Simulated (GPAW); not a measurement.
Two runs on InF3 (R-3c).

Symmetry: R-3c, No. 167, trigonal system. The conventional cell has a = 5.204 Å, b = 5.204 Å, c = 14.723 Å, α = 90.00°, β = 90.00°, γ = 120.00°. In has 6 F at 2.08 Å nearest. Nearest to F lie 2 In at 2.08 Å. Farther neighbours and most contacts between anions are not listed.

```xyz
8
Lattice="2.6021 1.5023 4.9075 -2.6021 1.5023 4.9075 0.0000 -3.0047 4.9075" Properties=species:S:1:pos:R:3 pbc="T T T"
In    0.0000    0.0000    7.3613
In    0.0000    0.0000    0.0000
F    -0.9219    1.4079    6.1344
F     1.6802    0.0945    6.1344
F     0.7583    1.5023    8.5881
F    -1.6802   -0.0945    8.5881
F     0.9219   -1.4079    8.5881
F    -0.7583   -1.5023    6.1344
```

The cell and positions are those that the Materials Project relaxed with its own functionals (PBE, PBE+U or r2SCAN), kept fixed.

The first (GPAW, G0W0 on LDA, PAW, 4×4×4 mesh, 245 bands, screening to 96 eV, Godby-Needs plasmon pole) moved the gap on the mesh from 4.00 eV to 7.43 eV.

**Question.** What gap does the second give (GPAW, G0W0 on LDA, PAW, 4×4×4 mesh, 245 bands, screening to 96 eV, full frequency, Hilbert transform)?

7.36 eV, that is −0.07 eV from the first. These two treatments agree here; that need not hold for other pole counts or grids.

These stock PAW sets were not made for GW.

In the G0W0 run levels were corrected at 2 k points alone, so a gap called «on the mesh» is the least over those, and an edge elsewhere would be missed.

Wall times in the study that this comes from, which may hold more runs than are used here (GPAW, LDA, InF3, 8 atoms, cutoff 600 eV), all on 12 MPI ranks of AMD EPYC 7R43 (Zen 3), shared host:

| run | k-mesh | bands | screening cutoff | frequencies | wall time |
| --- | --- | --- | --- | --- | --- |
| SCF | 6×6×6 | – | – | – | 35 s |
| states at fixed density | 4×4×4 | 539 | – | – | 2 min |
| G0W0 | 4×4×4 | 245 | 96 eV | plasmon pole | 11 min |
| G0W0 | 4×4×4 | 245 | 96 eV | full frequency | 16 min |

Each time is that of one step. Some steps read the files of earlier runs, which need not all be listed here.

[Paths, hosts, dates, memory and timing lines, banners, echoed tables and standing remarks are left out of the program output.]

[Logs are printed without paths, hosts, clocks, repeated set-up lines and the standing remarks that a program may print on its own settings, such as how far it seeks lower states.]

[Runs of the session that timed out or met a known fault of the program may be left out.]

[Hosts, paths, dates, database ids (printed as entryN), source tags and the programs' standing remarks are cut or masked in the printed files.]
